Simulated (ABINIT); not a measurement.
Two runs on MgS (Niningerite).

The structure is cubic, space group Fm-3m (No. 225). The conventional cell has a = 5.203 Å, b = 5.203 Å, c = 5.203 Å, α = 90.00°, β = 90.00°, γ = 90.00°. Nearest to Mg lie 6 S at 2.60 Å. S has 6 Mg at 2.60 Å nearest. Farther neighbours and most contacts between anions are not listed.

```xyz
2
Lattice="0.0000 2.6016 2.6016 2.6017 0.0000 2.6017 2.6017 2.6016 0.0000" Properties=species:S:1:pos:R:3 pbc="T T T"
Mg    0.0000    0.0000    0.0000
S     2.6017    2.6017    2.6017
```

The cell and positions come from the Crystallography Open Database and are kept as given unless a step says otherwise.

The first (ABINIT, G0W0 on PBE, norm-conserving files, 4×4×4 mesh, 56 bands, screening to 152.4 eV, Godby-Needs plasmon pole) moved the gap on the mesh from 2.78 eV to 4.24 eV.

**Question.** What gap does the second give (ABINIT, one-shot SEX on PBE, norm-conserving files, 4×4×4 mesh, 56 bands, screening to 152.4 eV, static)?

2.68 eV, that is −1.56 eV from the first. Screened exchange alone lacks the Coulomb hole, so its gap is no guide.

In the one-shot SEX run levels were corrected at 2 k points alone, so a gap called «on the mesh» is the least over those, and an edge elsewhere would be missed.

The 4×4×4 mesh is coarse for this cell, which bears on the long-range parts of exchange and screening.

Wall times in the study that this comes from, which may hold more runs than are used here (ABINIT, PBE, MgS, 2 atoms, k-mesh 4×4×4, cutoff 38 Ha), all on 1 thread of Arm Neoverse V1, shared host:

| run | bands | screening cutoff | frequencies | wall time |
| --- | --- | --- | --- | --- |
| states at fixed density | 60 | – | – | 23 s |
| screening | 56 | 5.6 Ha | plasmon pole | 25 s |
| G0W0 self-energy | 56 | 5.6 Ha | plasmon pole | 12 s |
| one-shot SEX self-energy | 56 | 5.6 Ha | – | 2.9 s |

Each time is that of one step. Some steps read the files of earlier runs, which need not all be listed here.

[Paths, hosts, dates, memory and timing lines, banners, echoed tables and standing remarks are left out of the program output.]

[Logs are printed without paths, hosts, clocks, repeated set-up lines and the standing remarks that a program may print on its own settings, such as how far it seeks lower states.]

[Runs of the session that timed out or met a known fault of the program may be left out.]

[Hosts, paths, dates, database ids (printed as entryN), source tags and the programs' standing remarks are cut or masked in the printed files.]

[G0W0 gaps are taken among the corrected bands and points alone; a level outside them can change the order at an edge.]

[Where the unnamed code stands beside ABINIT at settings called matched, ABINIT's density can come from a denser mesh and the files from another edition; pairs whose starting gaps differed by over 0.03 eV were left out, so agreement reads better than it is.]
